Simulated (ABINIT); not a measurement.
**AlN: optical spectrum from first principles**

Wanted: where AlN starts to absorb, how strongly, and its refractive index.

Main program and level: ABINIT 10.8.3; DFT, PBE, plane waves with norm-conserving potentials (PseudoDojo), scalar-relativistic, independent-particle linear optical response without local fields.

### Step 1. The starting structure

Symmetry: F-43m, No. 216, cubic system. The conventional cell has a = 4.368 Å, b = 4.368 Å, c = 4.368 Å, α = 90.00°, β = 90.00°, γ = 90.00°. Nearest to Al lie 4 N at 1.89 Å. Nearest to N lie 4 Al at 1.89 Å. Farther neighbours and most contacts between anions are not listed.

### Step 2. Ground state, bands and velocity matrix elements

First the ground state: is it a metal or has it a gap?

This step: DFT, PBE, plane waves with norm-conserving potentials (PseudoDojo), scalar-relativistic, ground state, bands at fixed density and velocity matrix elements (ABINIT 10.8.3).

run.abi reads:

```
# ground state, bands on a dense mesh, and the derivatives d/dk of the wave functions
ndtset 3

ngkpt1 9 9 9
shiftk1 0.0 0.0 0.0
tolvrs1 1.0d-12
nband1 8
prtden1 1

iscf2 -2
getden2 1
ngkpt2 14 14 14
shiftk2 0.0 0.0 0.0
kptopt2 1
nband2 19
nbdbuf2 4
tolwfr2 1.0d-14

optdriver3 8
wfk_task3 "wfk_ddk"
prtevk3 1
getwfk3 2
getden3 1
iscf3 -2
ngkpt3 14 14 14
shiftk3 0.0 0.0 0.0
kptopt3 1
nband3 19

nshiftk 1
occopt 3
tsmear 0.001837
ecut 45.0
nstep 80
iomode 3
chksymbreak 0
chkprim 0
chksymtnons 0
acell 3*1.0 Angstrom
rprim
  0.000000000000 2.183993559600 2.183993559600
  2.183993559600 0.000000000000 2.183993559600
  2.183993559600 2.183993559600 0.000000000000
natom 2
ntypat 2
znucl 13 7
typat 1 2
xred
  0.000000000000 0.000000000000 0.000000000000
  0.250000000000 0.250000000000 0.250000000000
pseudos "Al.upf, N.upf"
```

On the command line:

```bash
$ mpirun -n 4 abinit run.abi
```

Numbers of over 12 decimals in the logs are rounded to 6 here.

The program printed:

```text
DATASET    1 : space group F-4 3 m (#216); Bravais cF (face-center cubic)
 DATASET    2 : space group F-4 3 m (#216); Bravais cF (face-center cubic)
 DATASET    3 : space group F-4 3 m (#216); Bravais cF (face-center cubic)
            ngfft          36      36      36
                         0.03292    0.03292    0.03292    0.03292    0.03292    0.03292
                         0.01646    0.00823    0.03292    0.03292    0.03292    0.03292
                         0.01646    0.00823    0.03292    0.03292    0.01646    0.00823
                         0.01646    0.03292    0.06584    0.06584    0.03292    0.06584
                         0.06584    0.03292    0.03292    0.03292    0.03292
                         0.00292    0.00146    0.00219    0.00875    0.00875    0.00875
                         0.00875    0.00875    0.00875    0.00875    0.00875    0.00875
                         0.00875    0.00875    0.00437    0.00219    0.00875    0.00875
                         0.00875    0.00875    0.00875    0.00875    0.00875    0.00875
                         0.00875    0.00437    0.00219    0.00875    0.00875    0.00875
                         0.00875    0.00875    0.00875    0.00875    0.00437    0.00219
                         0.00875    0.00875    0.00875    0.00875    0.00875    0.00437
                         0.00292    0.00146    0.00219    0.00875    0.00875    0.00875
                         0.00875    0.00875    0.00875    0.00875    0.00875    0.00875
                         0.00875    0.00875    0.00437    0.00219    0.00875    0.00875
                         0.00875    0.00875    0.00875    0.00875    0.00875    0.00875
                         0.00875    0.00437    0.00219    0.00875    0.00875    0.00875
[...]
== DATASET  1 ==================================================================
 Real(R)+Recip(G) space primitive vectors, cartesian coordinates (Bohr,Bohr^-1):
 R(1)=  0.0000000  4.1271497  4.1271497  G(1)= -0.1211490  0.1211490  0.1211490
 R(2)=  4.1271497  0.0000000  4.1271497  G(2)=  0.1211490 -0.1211490  0.1211490
 R(3)=  4.1271497  4.1271497  0.0000000  G(3)=  0.1211490  0.1211490 -0.1211490
 Unit cell volume ucvol=  1.4059849E+02 bohr^3
 Angles (23,13,12)=  6.00000000E+01  6.00000000E+01  6.00000000E+01 degrees
 getcut: wavevector=  0.0000  0.0000  0.0000  ngfft=  36  36  36
     iter   Etot(hartree)      deltaE(h)  residm     vres2
 ETOT  1  -12.626006349261    -1.263E+01 1.242E-01 7.278E+02
 ETOT  2  -12.672370535139    -4.636E-02 9.584E-03 5.680E+02
 ETOT  3  -12.792355393180    -1.200E-01 9.636E-03 1.064E+00
 ETOT  4  -12.792559249513    -2.039E-04 1.168E-03 1.727E-02
 ETOT  5  -12.792560626406    -1.377E-06 1.039E-04 1.074E-03
 ETOT  6  -12.792560670859    -4.445E-08 4.220E-05 2.052E-05
 ETOT  7  -12.792560674739    -3.880E-09 2.838E-05 4.555E-06
 ETOT  8  -12.792560675748    -1.009E-09 3.129E-05 1.104E-08
 ETOT  9  -12.792560675750    -2.522E-12 2.917E-05 1.735E-09
 ETOT 10  -12.792560675749     1.023E-12 3.366E-05 3.637E-12
 ETOT 11  -12.792560675750    -3.126E-13 3.013E-05 1.604E-15
 At SCF step   11       vres2   =  1.60E-15 < tolvrs=  1.00E-12 =>converged.
 Cartesian components of stress tensor (hartree/bohr^3)
  sigma(1 1)= -1.52791408E-04  sigma(3 2)=  0.00000000E+00
  sigma(2 2)= -1.52791408E-04  sigma(3 1)=  0.00000000E+00
  sigma(3 3)= -1.52791408E-04  sigma(2 1)=  0.00000000E+00
 Mean square residual over all n,k,spin=   11.674E-08; max=  30.131E-06
 Fermi (or HOMO) energy (hartree) =   0.23933   Average Vxc (hartree)=  -0.39437
 Eigenvalues (hartree) for nkpt=  35  k points:
 kpt#   1, nband=  8, wtk=  0.00137, kpt=  0.0000  0.0000  0.0000 (reduced coord)
  -0.36044    0.18958    0.18958    0.18958    0.34364    0.65222    0.65222    0.65222
   2.00000    2.00000    2.00000    2.00000    0.00000    0.00000    0.00000    0.00000
kinetic             :  8.18906397899906E+00
hartree             :  2.82104635218462E+00
xc                  : -4.24896130218338E+00
Ewald energy        : -1.08999795989279E+01
psp_core            :  5.28664802613182E-01
local_psp           : -8.51532169255201E+00
non_local_psp       : -6.67073215883202E-01
internal            : -1.27925606757496E+01
'-kT*entropy'       : -2.53495557505695E-15
total_energy        : -1.27925606757496E+01
total_energy_eV     : -3.48103309622970E+02
 Cartesian components of stress tensor (hartree/bohr^3)
  sigma(1 1)= -1.52791408E-04  sigma(3 2)=  0.00000000E+00
  sigma(2 2)= -1.52791408E-04  sigma(3 1)=  0.00000000E+00
  sigma(3 3)= -1.52791408E-04  sigma(2 1)=  0.00000000E+00
-Cartesian components of stress tensor (GPa)         [Pressure=  4.4953E+00 GPa]
== DATASET  2 ==================================================================
 Real(R)+Recip(G) space primitive vectors, cartesian coordinates (Bohr,Bohr^-1):
 R(1)=  0.0000000  4.1271497  4.1271497  G(1)= -0.1211490  0.1211490  0.1211490
 R(2)=  4.1271497  0.0000000  4.1271497  G(2)=  0.1211490 -0.1211490  0.1211490
 R(3)=  4.1271497  4.1271497  0.0000000  G(3)=  0.1211490  0.1211490 -0.1211490
 Unit cell volume ucvol=  1.4059849E+02 bohr^3
 Angles (23,13,12)=  6.00000000E+01  6.00000000E+01  6.00000000E+01 degrees
 getcut: wavevector=  0.0000  0.0000  0.0000  ngfft=  36  36  36
 Mean square residual over all n,k,spin=   43.630E-16; max=  99.947E-16
 Eigenvalues (hartree) for nkpt= 104  k points:
 kpt#   1, nband= 19, wtk=  0.00036, kpt=  0.0000  0.0000  0.0000 (reduced coord)
  -0.36044    0.18958    0.18958    0.18958    0.34364    0.65222    0.65222    0.65222
   0.84169    0.84169    0.89100    0.89100    0.89100    0.96680    1.14703    1.45872
== DATASET  3 ==================================================================
            ngfft          36      36      36
[...]
0.06584    0.03292    0.03292    0.03292    0.03292
[...]
0.00875    0.00875    0.00875    0.00875    0.00875    0.00437
                         0.00292    0.00146    0.00219    0.00875    0.00875    0.00875
                         0.00875    0.00875    0.00875    0.00875    0.00875    0.00875
                         0.00875    0.00875    0.00437    0.00219    0.00875    0.00875
                         0.00875    0.00875    0.00875    0.00875    0.00875    0.00875
                         0.00875    0.00437    0.00219    0.00875    0.00875    0.00875
                         0.00875    0.00875    0.00875    0.00875    0.00437    0.00219
                         0.00875    0.00875    0.00875    0.00875    0.00875    0.00437
[shortened to cell, iterations, levels, energies and stress; the echo of variables, forces, comments, warnings and credits are left out]
```

Run time: 24 s. Hardware: 4 MPI ranks of Intel Xeon Platinum 8488C (Sapphire Rapids), shared host; peak memory 0.1 GiB.

Numbers from this step:

```
total energy           : -12.79 Ha
gap on the k-mesh      : 3.324 eV
direct gap on the mesh : 4.192 eV
```

There is a gap, 3.32 eV on this mesh (points off the mesh can give less), so no carriers' term is needed.

### Step 3. Optical response

With the density converged, the vertical transitions are summed over the zone.

This step: DFT, PBE, plane waves with norm-conserving potentials (PseudoDojo), scalar-relativistic, independent-particle linear optical response without local fields (ABINIT 10.8.3).

optic.abi reads:

```
&FILES
 ddkfile_1 = 'runo_DS3_1_EVK.nc',
 ddkfile_2 = 'runo_DS3_2_EVK.nc',
 ddkfile_3 = 'runo_DS3_3_EVK.nc',
 wfkfile = 'runo_DS2_WFK.nc'
/
&PARAMETERS
 broadening = 0.001837,
 domega = 0.0020212,
 maxomega = 0.80849,
 scissor = 0.0,
 tolerance = 0.002,
 nband_sum = 15
/
&COMPUTATIONS
 num_lin_comp = 1,
 lin_comp = 11,
 num_nonlin_comp = 0,
 num_linel_comp = 0,
 num_nonlin2_comp = 0
/
```

On the command line:

```bash
$ optic optic.abi
```

The program printed:

```text

 OPTIC has originally been developed by
 S. Sharma, J. K. Dewhurst and C. Ambrosch-Draxl, Phys. Rev. B 67, 165332 (2003), and
 S. Sharma and C. Ambrosch-Draxl, Physica Scripta T 109 (2004).

 rprimd(bohr)      =   0.00000   4.12715   4.12715
                       4.12715   0.00000   4.12715
                       4.12715   4.12715   0.00000
 natom             =       2
 nkpt,mband        =     104      19
 ecut              =  45.00000 Ha
 newocc: new Fermi energy is       0.251040 , with nelect=      8.000000, Number of bisection calls: 7
 Fermi level: 6.8311  (eV)

 fermie            =   0.25104 Ha   6.83115 eV
 Scissor shift     =   0.00000 Ha
 Tolerance on closeness to singularities     =   0.00200 Ha
 Smearing factor      =   0.00184 Ha
 Will use the antiresonant approximation (meaning that the antiresonant terms are neglected)
 Will not perform the bands decomposition
 linear coeffs to be calculated :
 11
 non-linear coeffs to be calculated :

 electronic part of electro-optic coeffs to be calculated :

 non-linear coeffs (V2) to be calculated :

 linear optic matrix elements will be printed :0
 optic : Call pmat2cart
 No scissor shift to be applied. Returning to main optic routine.
 optic : Call linopt
  linopt            1           1
 calculated the component:           1           1   of dielectric function
  with broadening:         (0.000000,1.83700000000000009E-003)
 and scissors shift:   0.000000
 energy window:   48.909402      eV   1.797387      Ha
 optic : Call nlinopt
 optic : Call linelop
 optic : Call nonlinopt

================================================================================

 Calculation completed.
-
program: optic
version: 10.8.3
start_datetime:
end_datetime:
overall_cpu_time:           0.1
overall_wall_time:           0.1
mpi_procs: 1
omp_threads: 1
...
```

It took 0.79 s on 1 thread; peak memory 0.05 GiB.

Numbers from this step:

| Quantity | Value |
| --- | --- |
| electronic dielectric constant ε∞, mean over x, y and z (by symmetry where fewer were run) | 4.659 |

The Im ε, E ∥ x has structure finer than the step of the table below, so its rows give means over 0.5 eV, whole bins alone (the curve runs from 0.0550 to 21.9 eV). Peaks (eV: height): 6.71: 6.87, 7.31: 9.86, 7.70: 8.24, 8.03: 10.3, 11.00: 8.10, 11.38: 7.64, 12.59: 7.63.

Sum at mesh points, not converged in k; values under the direct gap are tails of Lorentzian lines. The Im ε, E ∥ x by photon energy; means over each step:

```csv
photon energy (eV),"Im ε, E ∥ x"
0.5,0.00281
1.0,0.00580
1.5,0.00921
2.0,0.0134
2.5,0.0188
3.0,0.0269
3.5,0.0411
4.0,0.141
4.5,0.609
5.0,1.14
5.5,2.80
6.0,4.02
6.5,5.84
7.0,6.72
7.5,7.58
8.0,7.86
8.5,4.54
9.0,3.01
9.5,4.26
10.0,5.08
10.5,3.81
11.0,5.94
11.5,5.61
12.0,5.62
12.5,6.02
13.0,5.12
13.5,3.27
14.0,2.86
14.5,2.83
15.0,1.84
15.5,1.34
16.0,1.20
16.5,0.880
17.0,0.949
17.5,0.643
18.0,0.612
18.5,0.469
19.0,0.374
19.5,0.386
20.0,0.301
20.5,0.388
21.0,0.296
21.5,0.264
```

The reflectivity at normal incidence, E ∥ x has structure finer than the step of the table below, so its rows give means over 0.5 eV, whole bins alone (the curve runs from 0.0550 to 21.9 eV). Peaks (eV: height): 15.23: 64.1, 16.00: 60.6, 16.55: 58.6, 17.27: 60.1, 18.15: 64.5, 18.48: 58.8, 18.70: 59.8.

Sum at mesh points, not converged in k. Table of reflectivity at normal incidence, E ∥ x by photon energy; means over each step:

photon energy (eV), reflectivity at normal incidence, E ∥ x (%) and a bar from the least value:
```
      0.5       13.5 
      1.0       13.6 
      1.5       13.9 
      2.0       14.3 #
      2.5       14.8 #
      3.0       15.5 #
      3.5       16.5 ##
      4.0       18.1 ###
      4.5       20.2 #####
      5.0       22.3 ######
      5.5       24.5 ########
      6.0       25.8 #########
      6.5       28.4 ###########
      7.0       29.5 ############
      7.5       31.4 #############
      8.0       35.7 ################
      8.5       30.3 ############
      9.0       16.4 ##
      9.5       21.3 ######
     10.0       26.5 #########
     10.5       19.8 #####
     11.0       28.0 ##########
     11.5       31.3 #############
     12.0       30.7 ############
     12.5       37.4 #################
     13.0       42.2 #####################
     13.5       48.3 #########################
     14.0       41.5 ####################
     14.5       45.4 #######################
     15.0       55.1 ##############################
     15.5       51.5 ###########################
     16.0       51.6 ###########################
     16.5       53.8 #############################
     17.0       48.6 #########################
     17.5       52.1 ############################
     18.0       52.2 ############################
     18.5       52.0 ############################
     19.0       47.9 #########################
     19.5       44.1 ######################
     20.0       41.0 ####################
     20.5       30.3 ############
     21.0       33.5 ##############
     21.5       27.9 ##########
```

The loss function −Im 1/ε at q → 0, E ∥ x has structure finer than the step of the table below, so its rows give means over 0.5 eV, whole bins alone (the curve runs from 0.0550 to 21.9 eV). Peaks (eV: height): 20.24: 3.31, 20.90: 3.77, 21.28: 4.38, 21.78: 5.22.

Sum at mesh points, not converged in k; values under the direct gap are tails of Lorentzian lines. Loss function −Im 1/ε at q → 0, E ∥ x against energy loss; means over each step:

```csv
energy loss (eV),"loss function −Im 1/ε at q → 0, E ∥ x"
1.5,4.0e-4
2.0,5.6e-4
2.5,7.3e-4
3.0,9.6e-4
3.5,0.00130
4.0,0.00356
4.5,0.0124
5.0,0.0188
5.5,0.0395
6.0,0.0540
6.5,0.0684
7.0,0.0763
7.5,0.109
8.0,0.118
8.5,0.229
9.0,0.223
9.5,0.171
10.0,0.184
10.5,0.197
11.0,0.135
11.5,0.179
12.0,0.176
12.5,0.162
13.0,0.169
13.5,0.194
14.0,0.258
14.5,0.230
15.0,0.215
15.5,0.310
16.0,0.340
16.5,0.400
17.0,0.467
17.5,0.565
18.0,0.597
18.5,0.789
19.0,1.27
19.5,1.48
20.0,2.33
20.5,2.35
21.0,3.09
21.5,3.82
```

From ε follow the optical constants at some laser and lamp lines:

```csv
wavelength (nm),n,k,R (%),1/α
633,2.21,0.003,14.2,17 µm
450,2.27,0.005,15.1,7.3 µm
405,2.31,0.006,15.6,5.3 µm
365,2.35,0.008,16.3,3.7 µm
308,2.49,0.019,18.3,1.3 µm
248,2.85,0.214,23.3,92 nm
193,2.78,0.822,25.8,19 nm
```

Below the direct gap, k and the depth come from the tails of the Lorentzian lines, not from transitions.

Rows near the edge hang on the gap, which this functional as a rule makes too small, and phonon-assisted absorption is left out.

### Step 4. Results

```
electronic dielectric constant ε∞, mean over x, y and z (by symmetry where fewer were run) (independent particles) : 4.66
```

At this level (PBE, independent particles) AlN has ε∞ = 4.66 and n = 2.17 at 1550 nm. On the mesh the gap is 3.32 eV and the least direct gap 4.19 eV, so on this mesh the band edges lie at different points. Excitons and phonon-assisted transitions are missing, and so are local fields; PBE gaps are as a rule too small, which pulls the onset down and ε∞ up. The sum runs over mesh points 0.18 Å⁻¹ apart with no interpolation, so peaks are partly noise of the mesh and static values carry its error. Besides steps told in other documents, this task had 1 run with a known fault of program or setting; those not told in a step above aren't shown.

[Logs are printed without paths, hosts, clocks, repeated set-up lines and the standing remarks that a program may print on its own settings, such as how far it seeks lower states.]

[Hosts, paths, dates, database ids (printed as entryN), source tags and the programs' standing remarks are cut or masked in the printed files.]
